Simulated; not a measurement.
# Phonons of HfS2 (P-3m1) against volume

Aim: how do the optical modes of HfS2 (P-3m1) move with volume?

Method: DFT PBEsol+D3(BJ), scalar-relativistic, plane waves, PAW; PAW set soft_1.

**What experiment says.**

“Stress-Tuned Optical Transitions in Layered 1T-MX2 (M=Hf, Zr, Sn; X=S, Se) Crystals” (2022, pmc:9565717) quotes from earlier work for HfS2, 1T layered (bulk crystal): lattice constant a (a, quoted experimental value) 3.63 Å [Literature value; measurement temperature not stated.]; lattice constant c (c, quoted experimental value) 5.86 Å [Literature value; measurement temperature not stated.].

For HfS2, 1T (CVT-grown single crystal with iodine transport agent, 300 K), “The effect of temperature and excitation energy on Raman scattering in bulk HfS2” (2022, arxiv:2212.05924) gives, by Raman scattering, 1.96 eV excitation: Raman mode (Eg (in-plane) at Gamma) 260.8 cm⁻¹; Raman mode (A1g (out-of-plane) at Gamma) 337.4 cm⁻¹.

Most raw output is cut from this account.

## (1) Set-up

It takes space group P-3m1 (No. 164, trigonal). The conventional cell has a = 3.640 Å, b = 3.640 Å, c = 6.056 Å, α = 90.00°, β = 90.00°, γ = 120.00°. Nearest to S lie 3 Hf at 2.54 Å. Hf has 6 S at 2.54 Å nearest. Farther neighbours and most contacts between anions are not listed.

## (2) Bringing the structure to rest

The cell and atoms are relaxed, since residual forces and stress would shift the frequencies.

Contents of input.yaml:

```yaml
crystal:
  lattice:
    - [3.63966418, 0.0, 0.0]
    - [-1.81983209, 3.1520416411, 0.0]
    - [0.0, 0.0, 6.05556247]
  atoms:
    - { symbol: S, position: [0.66666667, 0.33333333, 0.76395205] }
    - { symbol: S, position: [0.33333333, 0.66666667, 0.23604795] }
    - { symbol: Hf, position: [0.0, 0.0, 0.0] }
kpoints:
  mp_grid: { grid: [9, 9, 6] }
hamiltonian:
  xc: pbesol
  dispersion: d3bj
  pseudopotentials: { kind: paw, paw: { folder: soft_1 }, xc_functional: pbe }
scf:
  occupations: { method: gaussian, width: 0.02 }
output:
  forces: true
  stress: true
  eigenvalues: true
relax:
  adjacent_minimum: "off"
  f_tol: 0.005
  max_steps: 80
  cell: { stress_tol: 0.05 }
```

Started as:

```sh
> dft run input.yaml --threads 4 --pin off --max-ram 10240MiB --backend cpu --events-out ev --progress --plain --runs-dir out
```

The job ended after 10 s (4 threads of Intel Xeon Platinum 8375C at 2.90GHz (Ice Lake), shared host; peak memory 0.51 GiB).

Step by step:

```
step  energy less that of the first step (eV)  largest force component (eV/Å)  pressure (GPa)  volume (Å³)
   1                                   0.0000                          0.0031           -3.56        69.47
   2                                  -0.0595                          0.2842            0.77        60.05
   3                                  -0.1056                          0.0881           -0.45        61.25
   4                                  -0.1077                          0.0173            0.17        60.44
   5                                  -0.1076                          0.0698            0.39        60.82
   6                                  -0.1080                          0.0053            0.05        60.69
   7                                  -0.1080                          0.0004            0.00        60.82
  8*                                  -0.1065                          0.0004           -0.01        60.82
```

Relaxation steps marked * repeat the geometry before them on a plane-wave basis chosen anew for their cell, so energy and pressure can jump there. Relaxation step 5 was tried and not accepted.

The run keeps the 12 symmetry operations that it works with, so distortions that break them were not tested.

| conventional cell, symmetrised | before | after | change |
| --- | --- | --- | --- |
| a (Å) | 3.640 | 3.548 | -2.5 % |
| b (Å) | 3.640 | 3.548 | -2.5 % |
| c (Å) | 6.056 | 5.577 | -7.9 % |
| volume (Å³/atom) | 23.16 | 20.27 | -12.5 % |

The atoms that moved most (Å, as changes of fractional coordinates times the final cell):

```csv
atom,dx,dy,dz,length
S1,0.000,0.000,-0.144,0.144
S2,0.000,0.000,0.144,0.144
```

The relaxed structure:

```xyz
3
Lattice="3.5484 0.0000 0.0000 -1.7742 3.0730 0.0000 0.0000 0.0000 5.5771" Properties=species:S:1:pos:R:3 pbc="T T T"
S     1.7742    1.0243    4.1169
S     0.0000    2.0487    1.4602
Hf    0.0000    0.0000    0.0000
```

Numbers from this step:

| Property | Result |
| --- | --- |
| pressure | -0.007479 GPa |
| gap on the k-mesh | 0.4907 eV |
| volume per atom | 20.27 Å³ |

In this step the volume went from 23.16 to 20.27 Å³/atom.

## (3) Relaxation

The relaxation is repeated from its end, on the mesh and smearing that suit the cell and gap now reached.

input.yaml, the sections that differ from step 2:

```yaml
crystal:
  lattice:
    - [3.5484216755, 0.0, 0.0]
    - [-1.7742108377, 3.0730233143, 0.0]
    - [0.0, 0.0, 5.57712586]
  atoms:
    - { symbol: S, position: [0.6666666667, 0.3333333333, 0.7381814533] }
    - { symbol: S, position: [0.3333333333, 0.6666666667, 0.2618185467] }
    - { symbol: Hf, position: [0.0, 0.0, 0.0] }
kpoints:
  mp_grid: { grid: [12, 12, 6] }
# hamiltonian, scf, output, relax: as in step 2
```

Wall time 3.7 s (4 threads); peak memory 0.52 GiB; 13 s of CPU time.

Little changed from the start: no atom moved by 0.005 Å and no cell edge by 0.1 %.

Numbers from this step:

```
pressure          : -0.02223 GPa
gap on the k-mesh : 0.4487 eV
```

In this step the volume went from 20.27 to 20.27 Å³/atom.

## (4) Tight relaxation

A first tight relaxation and response on 12×12×6 k points, not shown, drew a warning on the mesh, so the tight relaxation is repeated on 15×15×8 points.

input.yaml, the sections that differ from step 3:

```yaml
crystal:
  lattice:
    - [3.5475084261, 0.0, 0.0]
    - [-1.773754213, 3.0722324172, 0.0]
    - [0.0, 0.0, 5.5771669593]
  atoms:
    - { symbol: S, position: [0.6666666667, 0.3333333333, 0.7380943214] }
    - { symbol: S, position: [0.3333333333, 0.6666666667, 0.2619056786] }
    - { symbol: Hf, position: [0.0, 0.0, 0.0] }
kpoints:
  mp_grid: { grid: [15, 15, 8] }
scf:
  occupations: { method: fixed }
relax:
  adjacent_minimum: "off"
  f_tol: 0.001
  max_steps: 60
  cell: { stress_tol: 0.01 }
# hamiltonian, output: as in step 3
```

It took 12 s on 4 threads; peak memory 0.6 GiB.

Little changed from the start: no atom moved by 0.005 Å and no cell edge by 0.1 %.

Numbers from this step:

| Quantity | Value |
| --- | --- |
| pressure | -4.44e-5 GPa |
| gap on the k-mesh | 0.4616 eV |
| volume per atom | 20.26 Å³ |

The largest force component left is 0.017 meV/Å and the pressure is 0.000 GPa, within the tolerances set. The cell now holds 20.26 Å³/atom.

## (5) Modes at rest

The modes at rest are the reference of the series, and the response to a field gives the dielectric tensor and the Born charges.

input.yaml, the sections that differ from step 4:

```yaml
crystal:
  lattice:
    - [3.5474394115, 0.0, 0.0]
    - [-1.7737197057, 3.0721726488, 0.0]
    - [0.0, 0.0, 5.5771064069]
  atoms:
    - { symbol: S, position: [0.6666666667, 0.3333333333, 0.7380737052] }
    - { symbol: S, position: [0.3333333333, 0.6666666667, 0.2619262948] }
    - { symbol: Hf, position: [0.0, 0.0, 0.0] }
output:
  eigenvalues: true
phonons:
  method: dfpt
  dielectric: true
  rigid_motions: translations
  raman: true
# kpoints, hamiltonian, scf: as in step 4
# relax: removed
```

Elapsed: 10 min, on 4 threads; peak memory 4.3 GiB; 40 min of CPU time.

Numbers from this step:

```
sum-rule residual before enforcement                    : 5.82e-5 eV/Å²
miss of the charge sum rule                             : 0.001849 e
estimated error of the dielectric tensor                : 0.03931
estimated error of the Born charges                     : 0.03137 e
point group                                             : -3m
highest optical mode at the zone centre (no LO-TO term) : 340.5 cm⁻¹
lowest optical zone-centre mode                         : 159.6 cm⁻¹
mean high-frequency dielectric constant                 : 10.66
largest Born charge (third of the trace)                : 5.277 e
mean static dielectric constant                         : 31.70
top of the zone-centre spectrum with the field          : 340.5 cm⁻¹
```

Without the LO-TO term. Patterns of degenerate modes are one choice out of their space. Modes at Γ, with each element's share of the kinetic energy:

| mode | frequency (cm⁻¹) | symmetry | S % | Hf % |
| --- | --- | --- | --- | --- |
| 1 | 0.0 | acoustic | 26 | 74 |
| 2 | 0.0 | acoustic | 26 | 74 |
| 3 | 0.0 | acoustic | 26 | 74 |
| 4 | 159.6 | Eu | 74 | 26 |
| 5 | 159.6 | Eu | 74 | 26 |
| 6 | 263.4 | Eg | 100 | 0 |
| 7 | 263.4 | Eg | 100 | 0 |
| 8 | 312.1 | A2u | 74 | 26 |
| 9 | 340.5 | A1g | 100 | 0 |

Displacements in mode 4 (159.6 cm⁻¹), the largest set to 1:
```
S1  -0.12  1.00  0.00
S2  -0.12  1.00  0.00
Hf3  0.04 -0.36  0.00
```

Displacements in mode 9 (340.5 cm⁻¹), the largest set to 1:
```
S1   0.00  0.00  1.00
S2   0.00  0.00 -1.00
Hf3  0.00  0.00  0.00
```

Optical modes at the zone centre, without and with the macroscopic field of the longitudinal modes; each column is sorted by frequency, so a row need not hold one and the same mode. Modes with and without the field, by row:

```csv
rank among optical modes,no field (cm⁻¹),"q along (1, 0, 0) (cm⁻¹)","q along (0, 0, 1) (cm⁻¹)"
1,159.6,159.6,159.6
2,159.6,263.4,159.6
3,263.4,263.4,263.4
4,263.4,300.1,263.4
5,312.1,312.1,330.1
6,340.5,340.5,340.5
```

Born charge (rows field, columns displacement) (e), principal values of the symmetric part by kind of site:

| atom | atoms with these values | low | middle | high | mean |
| --- | --- | --- | --- | --- | --- |
| S1 | 2 | -3.40 | -3.40 | -1.12 | -2.64 |
| Hf3 | 1 | 2.23 | 6.80 | 6.80 | 5.28 |

In full for Hf3:

```
6.80 0.00 0.00
0.00 6.80 0.00
0.00 0.00 2.23
```

High-frequency dielectric tensor:

```
12.28  0.00  0.00
 0.00 12.28  0.00
 0.00  0.00  7.40
```

Static dielectric tensor (ions relaxed, fixed cell):

```
43.41  0.00  0.00
 0.00 43.41  0.00
 0.00  0.00  8.28
```

Transverse modes. Infrared lines, with heights relative to the strongest:

| position (cm⁻¹) | label | relative intensity |
| --- | --- | --- |
| 160 | Eu | 100 |
| 263 | Eg | 0.0 |
| 312 | A2u | 5.4 |
| 340 | A1g | 0.0 |

Activity x (w_L - w)^4 (n + 1)/w, 532 nm, 300 K; the tensors are static ones, while 532 nm light lies above the computed direct gap, where resonance would change the heights; modes without the macroscopic field alone. Raman lines, with heights relative to the strongest:

```
position (cm⁻¹)  label  relative intensity
            160     Eu                 0.0
            263     Eg                 7.2
            312    A2u                 0.0
            340    A1g                 100
```

Before it was imposed, the acoustic sum rule was missed by 5.8e-5 eV/Å² and the charge sum rule by 0.0018 e. Small misses are needed for a sound result but don't prove that mesh and cutoff are converged. The lowest optical mode is real, 160 cm⁻¹.

## (6) A member of the series: 0.94 times the volume at rest

The cell is set to 0.94 times the volume at rest, and shape and atoms relax at that volume.

input.yaml, the sections that differ from step 5:

```yaml
crystal:
  lattice:
    - [3.4900431862, 0.0, 0.0]
    - [-1.7450215931, 3.0224660596, 0.0]
    - [0.0, 0.0, 5.4163304839]
  atoms:
    - { symbol: S, position: [0.6666666667, 0.3333333333, 0.7309209311] }
    - { symbol: S, position: [0.3333333333, 0.6666666667, 0.2690790689] }
    - { symbol: Hf, position: [0.0, 0.0, 0.0] }
scf:
  occupations: { method: gaussian, width: 0.02 }
output:
  forces: true
  stress: true
  eigenvalues: true
relax:
  adjacent_minimum: "off"
  f_tol: 0.001
  max_steps: 60
  cell: { stress_tol: 0.01, fix: [volume] }
# kpoints, hamiltonian: as in step 5
# phonons: removed
```

Wall time 16 s (4 threads); peak memory 0.6 GiB; 60 s of CPU time.

The steps of the relaxation:

```
step  energy less that of the first step (eV)  largest force component (eV/Å)  pressure (GPa)  volume (Å³)
   1                                   0.0000                          0.2711            4.82        57.13
   2                                  -0.0010                          0.2406            2.31        57.13
   3                                  -0.0051                          0.0029            3.46        57.13
   4                                  -0.0051                          0.0007            3.47        57.13
   5                                  -0.0051                          0.0000            3.47        57.13
  6*                                  -0.0051                          0.0000            3.47        57.13
```

Relaxation steps marked * repeat the geometry before them on a plane-wave basis chosen anew for their cell, so energy and pressure can jump there.

Forces are held to the 12 operations that the run works with; a distortion that breaks them can't arise in this run.

```csv
"conventional cell, symmetrised",before,after,change
a (Å),3.490,3.495,+0.2 %
b (Å),3.490,3.495,+0.2 %
c (Å),5.416,5.400,-0.3 %
volume (Å³/atom),19.04,19.04,-0.0 %
```

The atoms that moved most (Å, as changes of fractional coordinates times the final cell):

```csv
atom,dx,dy,dz,length
S2,0.000,0.000,0.019,0.019
S1,0.000,0.000,-0.019,0.019
```

Final coordinates:

```
S Hf
1.0
     3.49545    0.00000    0.00000
    -1.74772    3.02715    0.00000
     0.00000    0.00000    5.39959
S Hf
2 1
Direct
  0.66667 0.33333 0.72746
  0.33333 0.66667 0.27254
  0.00000 0.00000 0.00000
```

Numbers from this step:

| Property | Result |
| --- | --- |
| pressure | 3.470 GPa |
| volume per atom | 19.04 Å³ |
| gap on the k-mesh | 0.09866 eV |

The largest force component left is 0.039 meV/Å, at a pressure of 3.47 GPa.

## (7) Modes of this member: 0.94 times the volume at rest

The zone-centre modes follow for 0.94 times the volume at rest.

input.yaml, the sections that differ from step 6:

```yaml
crystal:
  lattice:
    - [3.495448473, 0.0, 0.0]
    - [-1.7477242365, 3.0271471753, 0.0]
    - [0.0, 0.0, 5.3995920405]
  atoms:
    - { symbol: S, position: [0.6666666667, 0.3333333333, 0.727462006] }
    - { symbol: S, position: [0.3333333333, 0.6666666667, 0.272537994] }
    - { symbol: Hf, position: [0.0, 0.0, 0.0] }
output:
  eigenvalues: true
phonons:
  method: dfpt
# kpoints, hamiltonian, scf: as in step 6
# relax: removed
```

Run time: 55 s. Hardware: 4 threads; peak memory 2 GiB; 3.4 min of CPU time.

Numbers from this step:

| Property | Result |
| --- | --- |
| sum-rule residual before enforcement | 3.15e-5 eV/Å² |
| highest optical mode at the zone centre (no LO-TO term) | 359.3 cm⁻¹ |
| lowest optical zone-centre mode | 168.7 cm⁻¹ |

Without the LO-TO term. Patterns of degenerate modes are one choice out of their space. The modes at Γ (shares of kinetic energy by element, %):

```csv
mode,frequency (cm⁻¹),symmetry,S %,Hf %
1,0.0,acoustic,26,74
2,0.0,acoustic,26,74
3,0.0,acoustic,26,74
4,168.7,Eu,74,26
5,168.7,Eu,74,26
6,270.3,Eg,100,0
7,270.3,Eg,100,0
8,323.2,A2u,74,26
9,359.3,A1g,100,0
```

Without the LO-TO term the lowest optical mode is real, 169 cm⁻¹, and the highest lies at 359.3 cm⁻¹.

## (8) A member of the series: 1.06 times the volume at rest

The cell is set to 1.06 times the volume at rest, and shape and atoms relax at that volume.

input.yaml, the sections that differ from step 7:

```yaml
crystal:
  lattice:
    - [3.5956096396, 0.0, 0.0]
    - [-1.7978048198, 3.11388929, 0.0]
    - [0.0, 0.0, 5.7543953589]
  atoms:
    - { symbol: S, position: [0.6666666667, 0.3333333333, 0.7455348275] }
    - { symbol: S, position: [0.3333333333, 0.6666666667, 0.2544651725] }
    - { symbol: Hf, position: [0.0, 0.0, 0.0] }
output:
  forces: true
  stress: true
  eigenvalues: true
relax:
  adjacent_minimum: "off"
  f_tol: 0.001
  max_steps: 60
  cell: { stress_tol: 0.01, fix: [volume] }
# kpoints, hamiltonian, scf: as in step 7
# phonons: removed
```

It took 15 s on 4 threads; peak memory 0.61 GiB; 56 s of CPU time.

Relaxation path:

```
step  energy less that of the first step (eV)  largest force component (eV/Å)  pressure (GPa)  volume (Å³)
   1                                   0.0000                          0.2303           -3.32        64.43
   2                                  -0.0006                          0.2480           -0.67        64.43
   3                                  -0.0054                          0.0073           -1.91        64.43
   4                                  -0.0054                          0.0001           -1.90        64.43
  5*                                  -0.0054                          0.0001           -1.90        64.43
```

Relaxation steps marked * repeat the geometry before them on a plane-wave basis chosen anew for their cell, so energy and pressure can jump there.

Forces are held to the 12 operations that the run works with; a distortion that breaks them can't arise in this run.

```
conventional cell, symmetrised  before  after  change
                         a (Å)   3.596  3.583  -0.4 %
                         b (Å)   3.596  3.583  -0.4 %
                         c (Å)   5.754  5.797  +0.7 %
              volume (Å³/atom)   21.48  21.48  +0.0 %
```

The atoms that moved most (Å, as changes of fractional coordinates times the final cell):

| atom | dx | dy | dz | length |
| --- | --- | --- | --- | --- |
| S1 | 0.000 | 0.000 | 0.022 | 0.022 |
| S2 | 0.000 | 0.000 | -0.022 | 0.022 |

The relaxed structure:

```cif
data_structure
_symmetry_space_group_name_H-M 'P 1'
_symmetry_Int_Tables_number 1
_cell_length_a 3.5825
_cell_length_b 3.5825
_cell_length_c 5.7965
_cell_angle_alpha 90.000
_cell_angle_beta 90.000
_cell_angle_gamma 120.000
_cell_volume 64.43
loop_
_atom_site_label
_atom_site_type_symbol
_atom_site_fract_x
_atom_site_fract_y
_atom_site_fract_z
_atom_site_occupancy
S1 S 0.66667 0.33333 0.74938 1
S2 S 0.33333 0.66667 0.25062 1
Hf3 Hf 0.00000 0.00000 0.00000 1
```

This step gave:

```yaml
pressure: -1.896 GPa
gap_on_the_k_mesh: 0.7885 eV
volume_per_atom: 21.48 Å³
```

The largest force component left is 0.14 meV/Å, at a pressure of -1.90 GPa.

(Continued in part 2 of 2.)

[Logs are printed without paths, hosts, clocks, repeated set-up lines and the standing remarks that a program may print on its own settings, such as how far it seeks lower states.]

[Hosts, paths, dates, database ids (printed as entryN), source tags and the programs' standing remarks are cut or masked in the printed files.]
